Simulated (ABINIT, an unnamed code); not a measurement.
# InP (F-43m): G0W0 with ABINIT, start to end, part 2 of 3

Wanted: ground state, empty states, screening and self-energy for InP (F-43m).

ABINIT 10.8.3.22 (patched build); PBE and many-body steps on it, plane waves. Known limits of the many-body steps: not at the basis limit; exchange with frozen shells missing; mesh may overstate the screening; no spin-orbit coupling; coarse k mesh.

So far. Step 2 (Ground state): The gap is direct, at Γ.

The database entry behind the starting cell differs from later determinations by our own check (0.1 to 0.3 % short, probably kX units), so it need not match the best structure at ambient conditions.

## Step 3: Bands along the symmetry lines

Level of this step: DFT, PBE, plane waves, norm-conserving pseudopotentials (ABINIT).

The cheap functional maps the bands first; the places of the edges decide which points the dearer methods must see.

Input file run.abi:

```
acell 3*1.0 Angstrom
rprim 
  -0.000000000000 2.930500000000 2.930500000000
  2.930500000000 -0.000000000000 2.930500000000
  2.930500000000 2.930500000000 -0.000000000000
ntypat 2
znucl 49 15
natom 2
typat 1 2
xred 
  0.000000000000 0.000000000000 0.000000000000
  0.250000000000 0.250000000000 0.250000000000
pp_dirpath "pseudos"
pseudos "In.upf, P.upf"
ecut 31
iscf -2
irdden 1
kptopt 0
nkpt 50
kpt 
  0.00000000 0.00000000 0.00000000
  -0.06250000 -0.06250000 0.00000000
  -0.12500000 -0.12500000 0.00000000
  -0.18750000 -0.18750000 0.00000000
  -0.25000000 -0.25000000 0.00000000
  -0.31250000 -0.31250000 0.00000000
  -0.37500000 -0.37500000 0.00000000
  -0.43750000 -0.43750000 0.00000000
  -0.50000000 -0.50000000 0.00000000
  -0.48437500 -0.48437500 0.03125000
  -0.46875000 -0.46875000 0.06250000
  -0.45312500 -0.45312500 0.09375000
  -0.43750000 -0.43750000 0.12500000
  -0.42187500 -0.42187500 0.15625000
  -0.40625000 -0.40625000 0.18750000
  -0.39062500 -0.39062500 0.21875000
  -0.37500000 -0.37500000 0.25000000
  -0.37500000 0.00000000 0.37500000
  -0.32812500 0.00000000 0.32812500
  -0.28125000 0.00000000 0.28125000
  -0.23437500 0.00000000 0.23437500
  -0.18750000 0.00000000 0.18750000
  -0.14062500 0.00000000 0.14062500
  -0.09375000 0.00000000 0.09375000
  -0.04687500 0.00000000 0.04687500
  0.00000000 0.00000000 0.00000000
  0.00000000 0.00000000 0.06250000
  0.00000000 0.00000000 0.12500000
  0.00000000 0.00000000 0.18750000
  0.00000000 0.00000000 0.25000000
  0.00000000 0.00000000 0.31250000
  0.00000000 0.00000000 0.37500000
  0.00000000 0.00000000 0.43750000
  -0.00000000 -0.00000000 0.50000000
  -0.06250000 -0.03125000 0.46875000
  -0.12500000 -0.06250000 0.43750000
  -0.18750000 -0.09375000 0.40625000
  -0.25000000 -0.12500000 0.37500000
  -0.31250000 -0.15625000 0.34375000
  -0.37500000 -0.18750000 0.31250000
  -0.43750000 -0.21875000 0.28125000
  -0.50000000 -0.25000000 0.25000000
  -0.50000000 -0.28125000 0.21875000
  -0.50000000 -0.31250000 0.18750000
  -0.50000000 -0.34375000 0.15625000
  -0.50000000 -0.37500000 0.12500000
  -0.50000000 -0.40625000 0.09375000
  -0.50000000 -0.43750000 0.06250000
  -0.50000000 -0.46875000 0.03125000
  -0.50000000 -0.50000000 0.00000000
istwfk *1
nband 16
nbdbuf 2
tolwfr 1e-08
nstep 40
prtwf 0
prtvol 0
indata_prefix "in"
outdata_prefix "out"
tmpdata_prefix "tmp"
```

Command:

```console
$ abinit run.abi > log
```

Numbers of over 12 decimals in the logs are rounded to 6 here.

The log of the run:

```text
.Version 10.8.3.22 of ABINIT. v10.8.2 released Aug 2026.

 Symmetries : space group F-4 3 m (#216); Bravais cF (face-center cubic)
[... echo of the input left out ...]
== DATASET  1 ==================================================================
-   mpi_nproc: 1, omp_nthreads: -1 (-1 if OMP is not activated)

--- !DatasetInfo
iteration_state: {dtset: 1, }
dimensions: {natom: 2, nkpt: 50, mband: 16, nsppol: 1, nspinor: 1, nspden: 1, mpw: 2826, }
cutoff_energies: {ecut:  31.0, pawecutdg:  -1.0, }
electrons: {nelect:   1.80000000E+01, charge:   0.00000000E+00, occopt:   1.00000000E+00, tsmear:   1.00000000E-02, }

 Real(R)+Recip(G) space primitive vectors, cartesian coordinates (Bohr,Bohr^-1):
 R(1)=  0.0000000  5.5378424  5.5378424  G(1)= -0.0902879  0.0902879  0.0902879
 R(2)=  5.5378424  0.0000000  5.5378424  G(2)=  0.0902879 -0.0902879  0.0902879
 R(3)=  5.5378424  5.5378424  0.0000000  G(3)=  0.0902879  0.0902879 -0.0902879
 Unit cell volume ucvol=  3.3966576E+02 bohr^3
 Angles (23,13,12)=  6.00000000E+01  6.00000000E+01  6.00000000E+01 degrees

 getcut: wavevector=  0.0000  0.0000  0.0000  ngfft=  40  40  40
         ecut(hartree)=     31.000   => boxcut(ratio)=   2.03779

--- Pseudopotential description ------------------------------------------------
- In Generated using ONCVPSP code by D. R. Hamann
- 49.00000  13.00000  171031                  znucl, zion, pspdat
12 -101130 2 -1 1964                          pspcod,pspxc,lmax,lloc,mmax
     nproj     2     2     2
  pspatm : epsatm=   25.32675051
         --- l  ekb(1:nproj) -->
             0   12.954319    1.927713
             1    5.974470    1.008552
             2   -4.045051   -1.239133
 pspatm: atomic psp has been read  and splines computed

- P Generated using ONCVPSP code by D. R. Hamann
- 15.00000   5.00000  171031                  znucl, zion, pspdat
12 -101130 2 -1 1298                          pspcod,pspxc,lmax,lloc,mmax
     nproj     2     2     2
  pspatm : epsatm=    8.05910421
         --- l  ekb(1:nproj) -->
[...]
pspatm: atomic psp has been read  and splines computed

--------------------------------------------------------------------------------

================================================================================
 prteigrs : about to open file out_EIG
 Non-SCF case, kpt    1 (  0.00000  0.00000  0.00000), residuals and eigenvalues=
  2.29E-09  2.57E-09  6.15E-09  4.64E-09  7.20E-09  8.98E-09  1.79E-09  2.72E-09
  7.19E-09  9.04E-09  6.70E-10  7.20E-09  5.55E-09  3.10E-09  4.87E-06  2.16E-05
 -3.5918E-01 -3.5918E-01 -3.5918E-01 -3.5371E-01 -3.5371E-01 -2.5890E-01
  1.6440E-01  1.6440E-01  1.6440E-01  1.9047E-01  3.1464E-01  3.1464E-01
  3.1464E-01  4.7994E-01  5.1030E-01  5.1032E-01
 Non-SCF case, kpt    2 ( -0.06250 -0.06250  0.00000), residuals and eigenvalues=
  6.58E-09  2.51E-09  7.56E-09  4.47E-09  5.68E-09  1.96E-09  9.21E-09  1.51E-09
[...]
-3.5949E-01 -3.5904E-01 -3.5904E-01 -3.5377E-01 -3.5366E-01 -2.5670E-01
[...]
3.2209E-01  4.8684E-01  4.9299E-01  5.1167E-01
 Non-SCF case, kpt    3 ( -0.12500 -0.12500  0.00000), residuals and eigenvalues=
[...]
3.4156E-01  4.5110E-01  5.1572E-01  5.2367E-01
[...]
Non-SCF case, kpt   49 ( -0.50000 -0.46875  0.03125), residuals and eigenvalues=
[...]
Non-SCF case, kpt   50 ( -0.50000 -0.50000  0.00000), residuals and eigenvalues=
[...]
-3.6586E-01 -3.5557E-01 -3.5537E-01 -3.5537E-01 -3.5243E-01 -1.7177E-01
 -4.7053E-02  7.9159E-02  7.9159E-02  2.2910E-01  2.4757E-01  5.0380E-01
[...]
--- !ResultsGS
iteration_state: {dtset: 1, }
comment   : Summary of ground state results
lattice_vectors:
- [ -0.0000000,   5.5378424,   5.5378424, ]
- [  5.5378424,  -0.0000000,   5.5378424, ]
- [  5.5378424,   5.5378424,  -0.0000000, ]
lattice_lengths: [   7.83169,    7.83169,    7.83169, ]
lattice_angles: [ 60.000,  60.000,  60.000, ] # degrees, (23, 13, 12)
lattice_volume:   3.3966576E+02
convergence: {deltae:  0.000E+00, res2:  0.000E+00, residm:  9.984E-09, diffor:  0.000E+00, }
etotal    :  -7.33929214E+01
entropy   :   0.00000000E+00
fermie    :   1.64403255E-01
cartesian_stress_tensor: null
pressure_GPa: null
xred      :
- [  0.0000E+00,   0.0000E+00,   0.0000E+00, In]
- [  2.5000E-01,   2.5000E-01,   2.5000E-01,  P]
cartesian_forces: null
force_length_stats: {min: null, max: null, mean: null, }

 Integrated electronic density in atomic spheres:
 ------------------------------------------------
 Atom  Sphere_radius  Integrated_density
[...]
================================================================================

 ----iterations are completed or convergence reached----

 Mean square residual over all n,k,spin=   60.673E-10; max=  99.845E-10
 reduced coordinates (array xred) for    2 atoms
       0.000000000000      0.000000000000      0.000000000000
       0.250000000000      0.250000000000      0.250000000000

 cartesian coordinates (angstrom) at end:
    1      0.000000     0.000000     0.000000
    2      1.465250     1.465250     1.465250
 length scales=  1.889726125908  1.889726125908  1.889726125908 bohr
              =  1.000000000000  1.000000000000  1.000000000000 angstroms
 prteigrs : about to open file out_EIG
 Eigenvalues (hartree) for nkpt=  50  k points:
 kpt#   1, nband= 16, wtk=  1.00000, kpt=  0.0000  0.0000  0.0000 (reduced coord)
[...]
kpt#   2, nband= 16, wtk=  1.00000, kpt= -0.0625 -0.0625  0.0000 (reduced coord)
[...]
kpt#   3, nband= 16, wtk=  1.00000, kpt= -0.1250 -0.1250  0.0000 (reduced coord)
[...]
kpt#  49, nband= 16, wtk=  1.00000, kpt= -0.5000 -0.4687  0.0313 (reduced coord)
[...]
kpt#  50, nband= 16, wtk=  1.00000, kpt= -0.5000 -0.5000  0.0000 (reduced coord)
  -0.36586   -0.35557   -0.35537   -0.35537   -0.35243   -0.17177   -0.04705    0.07916
   0.07916    0.22910    0.24757    0.50380    0.51644    0.51644    0.56134    0.59842

== END DATASET(S) ==============================================================
================================================================================

 -outvars: echo values of variables after computation  --------
            nband          16
             nkpt          50
          spgroup         216
 [... the other variables as echoed above ...]

 Calculation completed.
```

Numbers from this step:

```
gap                        : 0.7094 eV
k of the valence top       : 0, 0, 0
k of the conduction bottom : 0, 0, 0
least direct gap           : 0.7094 eV
```

The gap is 0.709 eV, as in the run before at this level.

The electronic bands at the labelled points (eV, zero at the top of the highest filled band):

```tsv
point	band 6	band 7	band 8	band 9	band 10	band 11	band 12	band 13
Γ	-11.52	0.00	0.00	0.00	0.71	4.09	4.09	4.09
halfway	-10.62	-3.34	-1.41	-1.41	2.48	3.14	6.38	6.38
X	-9.15	-5.75	-2.32	-2.32	1.76	2.26	9.24	9.58
halfway	-9.13	-5.71	-2.75	-2.22	2.04	2.87	8.41	8.71
U	-9.16	-5.61	-3.30	-1.94	2.36	4.39	7.52	7.55
jump to K	-9.16	-5.61	-3.30	-1.94	2.36	4.39	7.52	7.55
halfway	-10.53	-3.80	-2.01	-0.57	2.84	4.69	4.99	5.22
Γ	-11.52	0.00	0.00	0.00	0.71	4.09	4.09	4.09
halfway	-10.84	-3.44	-0.56	-0.56	1.79	4.79	4.79	5.33
L	-9.80	-5.73	-0.97	-0.97	1.50	4.80	4.80	7.12
halfway	-9.48	-5.55	-2.69	-1.63	3.17	4.19	5.89	7.23
W	-9.07	-5.60	-2.95	-2.91	4.30	4.38	5.57	6.21
halfway	-9.11	-5.68	-2.65	-2.64	2.69	3.10	7.66	7.75
X	-9.15	-5.75	-2.32	-2.32	1.76	2.26	9.24	9.58
```

The electronic bands as a text plot (rows in eV, shown from -8.0 to 6.7 only):

```
    6.4 |     ++            ++                 +         ++++
    5.8 |    +              ++               ++      ++++ ++
    5.2 |                  ++++++++         +     +++    +
    4.6 | +++             +     ++++++   +++++++++++++  +++
    4.0 |++              +       ++++++++++           ++++ ++
    3.3 |  ++ ++        +                             ++    ++
    2.7 |    ++++++    +   ++++++++                  +       +++
    2.1 |  ++   +++++++++++        ++      +        +         +++
    1.5 | +        +++               +   ++ ++++++++
    0.9 |+                            +++
    0.3 |*                           ***
   -0.3 | ***                   ******  *****
   -1.0 | *  *                **   ***       ********
   -1.6 |  ** ****         ***   ****    **         ***
   -2.2 |    *    *********     *                    * **      **
   -2.8 |              **     ** **        *          ** ******
   -3.4 |     **         *****              *           **
   -4.0 |       **              *            **
   -4.6 |                     **
   -5.2 |         ***      ***                 **     ***
   -5.9 |            ******                      *****   ********
   -6.5 |
   -7.1 |
   -7.7 |
         Γ           X  U|K            Γ         L        W     X
```

## Step 4: Empty states on the mesh, 4×4×4 mesh, 37 bands

The sums over transitions need many empty states on a uniform mesh; this step solves for them.

Input file run.abi:

```
acell 3*1.0 Angstrom
rprim 
  -0.000000000000 2.930500000000 2.930500000000
  2.930500000000 -0.000000000000 2.930500000000
  2.930500000000 2.930500000000 -0.000000000000
ntypat 2
znucl 49 15
natom 2
typat 1 2
xred 
  0.000000000000 0.000000000000 0.000000000000
  0.250000000000 0.250000000000 0.250000000000
pp_dirpath "pseudos"
pseudos "In.upf, P.upf"
ecut 31
ngkpt 4 4 4
nshiftk 1
shiftk 0 0 0
kptopt 1
chksymbreak 0
iscf -2
irdden 1
istwfk *1
nband 37
nbdbuf 4
tolwfr 1e-09
nstep 60
prtvol 0
indata_prefix "in"
outdata_prefix "out"
tmpdata_prefix "tmp"
```

Command:

```console
$ abinit run.abi > log
```

The log of the run:

```text
.Version 10.8.3.22 of ABINIT. v10.8.2 released Aug 2026.

 Symmetries : space group F-4 3 m (#216); Bravais cF (face-center cubic)
[... echo of the input left out ...]
== DATASET  1 ==================================================================
-   mpi_nproc: 1, omp_nthreads: -1 (-1 if OMP is not activated)

--- !DatasetInfo
iteration_state: {dtset: 1, }
dimensions: {natom: 2, nkpt: 8, mband: 37, nsppol: 1, nspinor: 1, nspden: 1, mpw: 2826, }
cutoff_energies: {ecut:  31.0, pawecutdg:  -1.0, }
electrons: {nelect:   1.80000000E+01, charge:   0.00000000E+00, occopt:   1.00000000E+00, tsmear:   1.00000000E-02, }

 Real(R)+Recip(G) space primitive vectors, cartesian coordinates (Bohr,Bohr^-1):
 R(1)=  0.0000000  5.5378424  5.5378424  G(1)= -0.0902879  0.0902879  0.0902879
 R(2)=  5.5378424  0.0000000  5.5378424  G(2)=  0.0902879 -0.0902879  0.0902879
 R(3)=  5.5378424  5.5378424  0.0000000  G(3)=  0.0902879  0.0902879 -0.0902879
 Unit cell volume ucvol=  3.3966576E+02 bohr^3
 Angles (23,13,12)=  6.00000000E+01  6.00000000E+01  6.00000000E+01 degrees

 getcut: wavevector=  0.0000  0.0000  0.0000  ngfft=  40  40  40
         ecut(hartree)=     31.000   => boxcut(ratio)=   2.03779

--- Pseudopotential description ------------------------------------------------
- In Generated using ONCVPSP code by D. R. Hamann
- 49.00000  13.00000  171031                  znucl, zion, pspdat
12 -101130 2 -1 1964                          pspcod,pspxc,lmax,lloc,mmax
     nproj     2     2     2
  pspatm : epsatm=   25.32675051
         --- l  ekb(1:nproj) -->
             0   12.954319    1.927713
             1    5.974470    1.008552
             2   -4.045051   -1.239133
 pspatm: atomic psp has been read  and splines computed

- P Generated using ONCVPSP code by D. R. Hamann
- 15.00000   5.00000  171031                  znucl, zion, pspdat
12 -101130 2 -1 1298                          pspcod,pspxc,lmax,lloc,mmax
     nproj     2     2     2
  pspatm : epsatm=    8.05910421
         --- l  ekb(1:nproj) -->
[...]
pspatm: atomic psp has been read  and splines computed

--------------------------------------------------------------------------------

================================================================================
 prteigrs : about to open file out_EIG
 Non-SCF case, kpt    1 (  0.00000  0.00000  0.00000), residuals and eigenvalues=
  1.72E-10  2.58E-10  8.76E-10  3.82E-10  9.53E-10  5.50E-10  1.17E-10  2.17E-10
  5.03E-10  7.56E-10  2.66E-10  5.10E-10  8.70E-10  6.17E-10  2.74E-10  7.74E-10
  7.33E-11  2.35E-10  5.49E-10  4.07E-10  2.52E-10  5.47E-10  8.24E-10  3.93E-10
[...]
7.10E-10  4.73E-08  1.19E-06  9.38E-10  7.10E-05
 -3.5918E-01 -3.5918E-01 -3.5918E-01 -3.5371E-01 -3.5371E-01 -2.5890E-01
  1.6440E-01  1.6440E-01  1.6440E-01  1.9047E-01  3.1464E-01  3.1464E-01
  3.1464E-01  4.7994E-01  5.1030E-01  5.1030E-01  5.7734E-01  5.7734E-01
  5.7734E-01  6.7626E-01  9.6075E-01  9.6075E-01  9.6075E-01  1.0509E+00
  1.0509E+00  1.0509E+00  1.0723E+00  1.0723E+00  1.0726E+00  1.0726E+00
  1.0726E+00  1.2022E+00  1.3862E+00  1.4084E+00  1.4084E+00  1.4482E+00
  1.4485E+00
 prteigrs : prtvol=0 or 1, do not print more k-points.

--- !ResultsGS
iteration_state: {dtset: 1, }
comment   : Summary of ground state results
lattice_vectors:
- [ -0.0000000,   5.5378424,   5.5378424, ]
- [  5.5378424,  -0.0000000,   5.5378424, ]
- [  5.5378424,   5.5378424,  -0.0000000, ]
lattice_lengths: [   7.83169,    7.83169,    7.83169, ]
lattice_angles: [ 60.000,  60.000,  60.000, ] # degrees, (23, 13, 12)
lattice_volume:   3.3966576E+02
convergence: {deltae:  0.000E+00, res2:  0.000E+00, residm:  9.939E-10, diffor:  0.000E+00, }
etotal    :  -7.33929214E+01
entropy   :   0.00000000E+00
fermie    :   1.64403255E-01
cartesian_stress_tensor: null
pressure_GPa: null
xred      :
- [  0.0000E+00,   0.0000E+00,   0.0000E+00, In]
- [  2.5000E-01,   2.5000E-01,   2.5000E-01,  P]
cartesian_forces: null
force_length_stats: {min: null, max: null, mean: null, }

 Integrated electronic density in atomic spheres:
 ------------------------------------------------
 Atom  Sphere_radius  Integrated_density
[...]
================================================================================

 ----iterations are completed or convergence reached----

 Mean square residual over all n,k,spin=   51.596E-11; max=  99.385E-11
 reduced coordinates (array xred) for    2 atoms
       0.000000000000      0.000000000000      0.000000000000
       0.250000000000      0.250000000000      0.250000000000

 cartesian coordinates (angstrom) at end:
    1      0.000000     0.000000     0.000000
    2      1.465250     1.465250     1.465250
 length scales=  1.889726125908  1.889726125908  1.889726125908 bohr
              =  1.000000000000  1.000000000000  1.000000000000 angstroms
 prteigrs : about to open file out_EIG
 Eigenvalues (hartree) for nkpt=   8  k points:
 kpt#   1, nband= 37, wtk=  0.01563, kpt=  0.0000  0.0000  0.0000 (reduced coord)
[...]
0.57734    0.57734    0.57734    0.67626    0.96075    0.96075    0.96075    1.05086
   1.05086    1.05086    1.07230    1.07230    1.07263    1.07263    1.07263    1.20216
   1.38624    1.40841    1.40841    1.44822    1.44848
 prteigrs : prtvol=0 or 1, do not print more k-points.

== END DATASET(S) ==============================================================
================================================================================

 -outvars: echo values of variables after computation  --------
            nband          37
             nkpt           8
          spgroup         216
 [... the other variables as echoed above ...]

 Calculation completed.
```

Numbers from this step:

```
gap                                                           : 0.7094 eV
k of the valence top                                          : 0, 0, 0
k of the conduction bottom                                    : 0, 0, 0
least direct gap                                              : 0.7094 eV
k points computed                                             : 8
lowest point of the top converged band, above the valence top : 27.51 eV
```

On this mesh the gap is 0.709 eV.

[end of part 2 of 3]

[Paths, hosts, dates, memory and timing lines, banners, echoed tables and standing remarks are left out of the program output.]

[Logs are printed without paths, hosts, clocks, repeated set-up lines and the standing remarks that a program may print on its own settings, such as how far it seeks lower states.]

[Runs of the session that timed out or met a known fault of the program may be left out.]

[Hosts, paths, dates, database ids (printed as entryN), source tags and the programs' standing remarks are cut or masked in the printed files.]

[G0W0 gaps are taken among the corrected bands and points alone; a level outside them can change the order at an edge.]

[Where the unnamed code stands beside ABINIT at settings called matched, ABINIT's density can come from a denser mesh and the files from another edition; pairs whose starting gaps differed by over 0.03 eV were left out, so agreement reads better than it is.]
